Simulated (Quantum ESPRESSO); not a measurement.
# The (001) face of hcp Tl (6-atom slab): surface electronic structure, part 2 of 7

How far below the vacuum do the levels of the (001) face of hcp Tl (6-atom slab) lie, and where along the normal do they sit? Spin–orbit coupling is left out of the bands unless a step names it.

Quantum ESPRESSO 7.5; DFT, PBEsol, plane waves, ultrasoft GBRV pseudopotentials, scalar-relativistic.

So far. Step 2 (The crystal that the slab is cut from: self-consistent …): The run ends at a pressure of -1.67 GPa.

### 3. The crystal that the slab is cut from: levels for the DOS

The levels for the density of states are solved on the fixed potential, without another SCF cycle.

nscf.in reads:

```
&control
  calculation = 'nscf'
  prefix = 'pes'
  outdir = './tmp'
  pseudo_dir = './pp'
  verbosity = 'high'
/
&system
  ibrav = 0
  nat = 2
  ntyp = 1
  ecutwfc = 40.0
  ecutrho = 200.0
  occupations = 'smearing'
  nbnd = 25
  smearing = 'fd'
  degauss = 0.00367
/
&electrons
  conv_thr = 1.2e-08
  mixing_beta = 0.5
  electron_maxstep = 120
  diago_full_acc = .true.
/
ATOMIC_SPECIES
Tl 204.3800 tl_pbesol_v1.2.uspp.F.UPF
CELL_PARAMETERS angstrom
 3.456000000 0.000000000 0.000000000
 -1.728000000 2.992983795 0.000000000
 0.000000000 0.000000000 5.525000000
ATOMIC_POSITIONS crystal
Tl 0.666666667 0.333333333 0.750000000
Tl 0.333333333 0.666666667 0.250000000
K_POINTS automatic
18 18 10 0 0 0
```

Command:

```console
> OMP_NUM_THREADS=1 mpirun -n 4 pw.x -nk 4 -in nscf.in > nscf.out
```

What it wrote:

```text
[banner, memory and clock lines left out]
Program PWSCF v.7.5 starts

          URL

     Atomic positions and unit cell read from directory:
     ./tmp/pes.save/

     Message from routine setup:
     using ibrav=0 with symmetry is DISCOURAGED, use correct ibrav instead

     G-vector sticks info

     bravais-lattice index     =            0
     lattice parameter (alat)  =       6.5309  a.u.
     unit-cell volume          =     385.6621 (a.u.)^3
     number of atoms/cell      =            2
     number of atomic types    =            1
     number of electrons       =        26.00
     number of Kohn-Sham states=           25
     kinetic-energy cutoff     =      40.0000  Ry
     charge density cutoff     =     200.0000  Ry
     Exchange-correlation= SLA  PW   PSX  PSC
                           (   1   4  10   8   0   0   0)

     celldm(1)=   6.530893  celldm(2)=   0.000000  celldm(3)=   0.000000
     celldm(4)=   0.000000  celldm(5)=   0.000000  celldm(6)=   0.000000

     crystal axes: (cart. coord. in units of alat)
               a(1) = (   1.000000   0.000000   0.000000 )
               a(2) = (  -0.500000   0.866025   0.000000 )
               a(3) = (   0.000000   0.000000   1.598669 )

     reciprocal axes: (cart. coord. in units 2 pi/alat)
               b(1) = (  1.000000  0.577350 -0.000000 )
               b(2) = (  0.000000  1.154701  0.000000 )
               b(3) = (  0.000000 -0.000000  0.625520 )

     PseudoPot. # 1 for Tl read from file:
     ./pp/tl_pbesol_v1.2.uspp.F.UPF
     Pseudo is Ultrasoft + core correction, Zval = 13.0
     Generated by new atomic code, or converted to UPF format
     Using radial grid of  899 points,  6 beta functions with:
                l(1) =   0
                l(2) =   0
                l(3) =   1
                l(4) =   1
                l(5) =   2
                l(6) =   2
     Q(r) pseudized with  6 coefficients,  rinner =    1.100   1.100   1.100
                                                       1.100   1.100

     atomic species   valence    mass     pseudopotential
     Tl               13.00   204.38000     Tl( 1.00)

     24 Sym. Ops., with inversion, found (12 have fractional translation)

                                    s                        frac. trans.

      isym =  1     identity

 cryst.   s( 1) = (     1          0          0      )
                  (     0          1          0      )
                  (     0          0          1      )

 cart.    s( 1) = (  1.0000000 -0.0000000  0.0000000 )
                  (  0.0000000  1.0000000  0.0000000 )
                  (  0.0000000  0.0000000  1.0000000 )

      isym =  2     180 deg rotation - cart. axis [0,0,1]

 cryst.   s( 2) = (    -1          0          0      )    f =( -0.0000000 )
                  (     0         -1          0      )       ( -0.0000000 )
                  (     0          0          1      )       (  0.5000000 )

 cart.    s( 2) = ( -1.0000000  0.0000000  0.0000000 )    f =( -0.0000000 )
                  (  0.0000000 -1.0000000  0.0000000 )       ( -0.0000000 )
                  (  0.0000000  0.0000000  1.0000000 )       (  0.7993345 )

      isym =  3     180 deg rotation - cart. axis [0,1,0]

 cryst.   s( 3) = (    -1          0          0      )    f =( -0.0000000 )
                  (     1          1          0      )       (  0.0000000 )
                  (     0          0         -1      )       (  0.5000000 )

 cart.    s( 3) = ( -1.0000000 -0.0000000  0.0000000 )    f =( -0.0000000 )
                  (  0.0000000  1.0000000  0.0000000 )       (  0.0000000 )
                  (  0.0000000  0.0000000 -1.0000000 )       (  0.7993345 )

      isym =  4     180 deg rotation - cart. axis [1,0,0]

 cryst.   s( 4) = (     1          0          0      )
                  (    -1         -1          0      )
                  (     0          0         -1      )

 cart.    s( 4) = (  1.0000000  0.0000000  0.0000000 )
                  (  0.0000000 -1.0000000  0.0000000 )
                  (  0.0000000  0.0000000 -1.0000000 )

      isym =  5      60 deg rotation - cryst. axis [0,0,1]

 cryst.   s( 5) = (     1          1          0      )    f =( -0.0000000 )
                  (    -1          0          0      )       (  0.0000000 )
                  (     0          0          1      )       (  0.5000000 )

 cart.    s( 5) = (  0.5000000 -0.8660254  0.0000000 )    f =( -0.0000000 )
                  (  0.8660254  0.5000000  0.0000000 )       (  0.0000000 )
                  (  0.0000000  0.0000000  1.0000000 )       (  0.7993345 )

      isym =  6      60 deg rotation - cryst. axis [0,0,-1]

 cryst.   s( 6) = (     0         -1          0      )    f =( -0.0000000 )
                  (     1          1          0      )       (  0.0000000 )
                  (     0          0          1      )       (  0.5000000 )

 cart.    s( 6) = (  0.5000000  0.8660254  0.0000000 )    f =( -0.0000000 )
                  ( -0.8660254  0.5000000  0.0000000 )       (  0.0000000 )
                  (  0.0000000  0.0000000  1.0000000 )       (  0.7993345 )

      isym =  7     120 deg rotation - cryst. axis [0,0,1]

 cryst.   s( 7) = (     0          1          0      )
                  (    -1         -1          0      )
                  (     0          0          1      )

 cart.    s( 7) = ( -0.5000000 -0.8660254  0.0000000 )
                  (  0.8660254 -0.5000000  0.0000000 )
                  (  0.0000000  0.0000000  1.0000000 )

      isym =  8     120 deg rotation - cryst. axis [0,0,-1]

 cryst.   s( 8) = (    -1         -1          0      )
                  (     1          0          0      )
                  (     0          0          1      )

 cart.    s( 8) = ( -0.5000000  0.8660254  0.0000000 )
                  ( -0.8660254 -0.5000000  0.0000000 )
                  (  0.0000000  0.0000000  1.0000000 )

      isym =  9     180 deg rotation - cryst. axis [1,-1,0]

 cryst.   s( 9) = (     0         -1          0      )    f =( -0.0000000 )
[...]
cart.    s( 9) = (  0.5000000 -0.8660254  0.0000000 )    f =( -0.0000000 )
[...]
isym = 10     180 deg rotation - cryst. axis [2,1,0]

 cryst.   s(10) = (     1          1          0      )    f =(  0.0000000 )
[...]
cart.    s(10) = (  0.5000000  0.8660254  0.0000000 )    f =( -0.0000000 )
[...]
isym = 11     180 deg rotation - cryst. axis [0,1,0]

 cryst.   s(11) = (    -1         -1          0      )
[...]
cart.    s(11) = ( -0.5000000 -0.8660254  0.0000000 )
[...]
isym = 12     180 deg rotation - cryst. axis [1,1,0]

[...]
Computing kpt #:    14  of    56 on this pool

     Computing kpt #:    15  of    56 on this pool

     Computing kpt #:    16  of    56 on this pool

[...]
c_bands:  1 eigenvalues not converged

[...]
c_bands:  1 eigenvalues not converged

[...]
Computing kpt #:    49  of    56 on this pool

     Computing kpt #:    50  of    56 on this pool

     Computing kpt #:    51  of    56 on this pool

     Computing kpt #:    52  of    56 on this pool

     Computing kpt #:    53  of    56 on this pool

     Computing kpt #:    54  of    56 on this pool

     Computing kpt #:    55  of    56 on this pool

     Computing kpt #:    56  of    56 on this pool

     ethr =  4.62E-11,  avg # of iterations = 59.4

     End of band structure calculation

          k = 0.0000 0.0000 0.0000 (  1689 PWs)   bands (ev):

    -1.1878  -0.9542  -0.9330  -0.9330  -0.8794  -0.8794  -0.8158  -0.8158
    -0.4741  -0.4741   0.4907   5.4470   7.6895  18.5312  18.5312  20.6138
    20.6138  20.8429  21.3821  21.4756  23.5635  25.3125  25.3125  25.3790
    25.3790

     occupation numbers
     1.0000   1.0000   1.0000   1.0000   1.0000   1.0000   1.0000   1.0000
     1.0000   1.0000   1.0000   1.0000   1.0000   0.0000   0.0000   0.0000
     0.0000   0.0000   0.0000   0.0000   0.0000   0.0000   0.0000   0.0000
     0.0000

          k = 0.0000 0.0000 0.0626 (  1683 PWs)   bands (ev):

    -1.1808  -0.9552  -0.9445  -0.9445  -0.8852  -0.8852  -0.7943  -0.7943
    -0.4779  -0.4779   0.5453   4.9858   8.2595  18.5753  18.5753  20.5612
    20.5612  20.6639  20.8705  21.3667  23.5151  24.9963  25.1514  25.1514
    25.1875

     occupation numbers
     1.0000   1.0000   1.0000   1.0000   1.0000   1.0000   1.0000   1.0000
     1.0000   1.0000   1.0000   1.0000   1.0000   0.0000   0.0000   0.0000
     0.0000   0.0000   0.0000   0.0000   0.0000   0.0000   0.0000   0.0000
     0.0000

          k = 0.0000 0.0000 0.1251 (  1677 PWs)   bands (ev):

    -1.1598  -0.9633  -0.9633  -0.9628  -0.9014  -0.9014  -0.7470  -0.7470
    -0.4892  -0.4892   0.7120   4.1539   9.4178  18.7056  18.7056  19.0913
    20.4054  20.4054  20.8784  21.3215  23.4177  24.3954  24.7732  24.7732
    24.9213

     occupation numbers
     1.0000   1.0000   1.0000   1.0000   1.0000   1.0000   1.0000   1.0000
[...]
0.0000

          k = 0.0000 0.0000 0.1877 (  1671 PWs)   bands (ev):

[...]
24.6515

     occupation numbers
[...]
0.0000

          k = 0.0000 0.0000 0.2502 (  1647 PWs)   bands (ev):

[...]
24.4440

     occupation numbers
[...]
0.0000

          k = 0.0000 0.0000-0.3128 (  1642 PWs)   bands (ev):

[...]
24.3315

     occupation numbers
[...]
0.0000

          k = 0.0000 0.0642 0.0000 (  1679 PWs)   bands (ev):

[...]
25.1996

     occupation numbers
[...]
0.0000

          k = 0.0000 0.0642 0.0626 (  1672 PWs)   bands (ev):

[...]
25.4347

     occupation numbers
[...]
0.0000

          k = 0.0000 0.0642 0.1251 (  1676 PWs)   bands (ev):

[...]
occupation numbers
[...]
k = 0.0000 0.0642 0.1877 (  1665 PWs)   bands (ev):

[...]
occupation numbers
[...]
k = 0.0000 0.0642 0.2502 (  1656 PWs)   bands (ev):

[...]
occupation numbers
[...]
k = 0.0000 0.0642-0.3128 (  1652 PWs)   bands (ev):

[...]
occupation numbers
[...]
k = 0.0000 0.1283 0.0000 (  1661 PWs)   bands (ev):

[...]
occupation numbers
[...]
k = 0.0000 0.1283 0.0626 (  1667 PWs)   bands (ev):

[...]
occupation numbers
[...]
k = 0.0000 0.1283 0.1251 (  1674 PWs)   bands (ev):

[...]
occupation numbers
[...]
k = 0.0000 0.1283 0.1877 (  1668 PWs)   bands (ev):

[...]
occupation numbers
[...]
k = 0.0000 0.1283 0.2502 (  1651 PWs)   bands (ev):

[...]
k = 0.0000 0.1283-0.3128 (  1652 PWs)   bands (ev):

[...]
k = 0.0000 0.1925 0.0000 (  1667 PWs)   bands (ev):

[...]
k = 0.0000 0.1925-0.3128 (  1648 PWs)   bands (ev):

[...]
k = 0.0000 0.2566-0.3128 (  1648 PWs)   bands (ev):

[...]
k = 0.0000 0.3208-0.3128 (  1646 PWs)   bands (ev):

[...]
k = 0.0000 0.3849-0.3128 (  1648 PWs)   bands (ev):

[...]
k = 0.0000 0.4491-0.3128 (  1642 PWs)   bands (ev):

[...]
k = 0.0000 0.5132-0.3128 (  1640 PWs)   bands (ev):

[...]
k = 0.0000-0.5774 0.0000 (  1622 PWs)   bands (ev):

[...]
k = 0.0000-0.5774 0.0626 (  1634 PWs)   bands (ev):

[...]
k = 0.0000-0.5774 0.1251 (  1634 PWs)   bands (ev):

[...]
k = 0.0000-0.5774 0.1877 (  1642 PWs)   bands (ev):

[...]
k = 0.0000-0.5774 0.2502 (  1642 PWs)   bands (ev):

[...]
k = 0.0000-0.5774-0.3128 (  1656 PWs)   bands (ev):

[...]
k = 0.0556 0.0962-0.3128 (  1644 PWs)   bands (ev):

[...]
k = 0.0556 0.1604-0.3128 (  1648 PWs)   bands (ev):

[...]
k = 0.0556 0.2245-0.3128 (  1642 PWs)   bands (ev):

[...]
k = 0.0556 0.2887-0.3128 (  1650 PWs)   bands (ev):

[...]
k = 0.0556 0.3528-0.3128 (  1646 PWs)   bands (ev):

[...]
k = 0.0556 0.4170-0.3128 (  1640 PWs)   bands (ev):

[...]
k = 0.0556 0.4811-0.3128 (  1634 PWs)   bands (ev):

[...]
k = 0.0556 0.5453 0.1251 (  1641 PWs)   bands (ev):

[...]
occupation numbers
[...]
k = 0.0556 0.5453 0.1877 (  1641 PWs)   bands (ev):

[...]
occupation numbers
[...]
k = 0.0556 0.5453 0.2502 (  1646 PWs)   bands (ev):

[...]
occupation numbers
[...]
k = 0.0556 0.5453-0.3128 (  1648 PWs)   bands (ev):

[...]
occupation numbers
[...]
k = 0.1111 0.1925 0.0000 (  1659 PWs)   bands (ev):

[...]
occupation numbers
[...]
0.0000

          k = 0.1111 0.1925 0.0626 (  1663 PWs)   bands (ev):

[...]
26.8942

     occupation numbers
[...]
0.0000

          k = 0.1111 0.1925 0.1251 (  1657 PWs)   bands (ev):

[...]
27.2533

     occupation numbers
[...]
0.0000

          k = 0.1111 0.1925 0.1877 (  1657 PWs)   bands (ev):

[...]
-0.5880  -0.5129   1.7251   3.9943  11.3173  14.9805  15.5179  16.7173
    18.1017  18.4580  20.9899  21.6189  23.6354  23.8817  25.0595  25.1073
    27.4116

     occupation numbers
     1.0000   1.0000   1.0000   1.0000   1.0000   1.0000   1.0000   1.0000
     1.0000   1.0000   1.0000   1.0000   0.0000   0.0000   0.0000   0.0000
     0.0000   0.0000   0.0000   0.0000   0.0000   0.0000   0.0000   0.0000
     0.0000

          k = 0.1111 0.1925 0.2502 (  1649 PWs)   bands (ev):

    -1.0673  -1.0348  -0.9630  -0.9292  -0.8595  -0.8442  -0.6968  -0.6574
    -0.5820  -0.5462   2.1301   3.2756  12.6502  15.0939  15.4170  16.2802
    17.4212  17.5393  21.1395  21.4890  24.1229  24.1780  25.5687  25.5939
    27.33
```

Wall time 1.9 min (4 MPI ranks of Intel Xeon at 2.50GHz (Skylake/Cascade Lake), shared host); 6.8 min of CPU time.

This step gave:

| Item | Value |
| --- | --- |
| Fermi energy | 10.57 eV |

(Part 2 of 7 ends here.)

[Logs are printed without paths, hosts, clocks, repeated set-up lines and the standing remarks that a program may print on its own settings, such as how far it seeks lower states.]

[Hosts, paths, dates, database ids (printed as entryN), source tags and the programs' standing remarks are cut or masked in the printed files.]

[Maps of the electrostatic potential energy from the unnamed code leave out the sawtooth potential of an applied field or a dipole correction, so their vacuum need not be flat; work functions include it.]
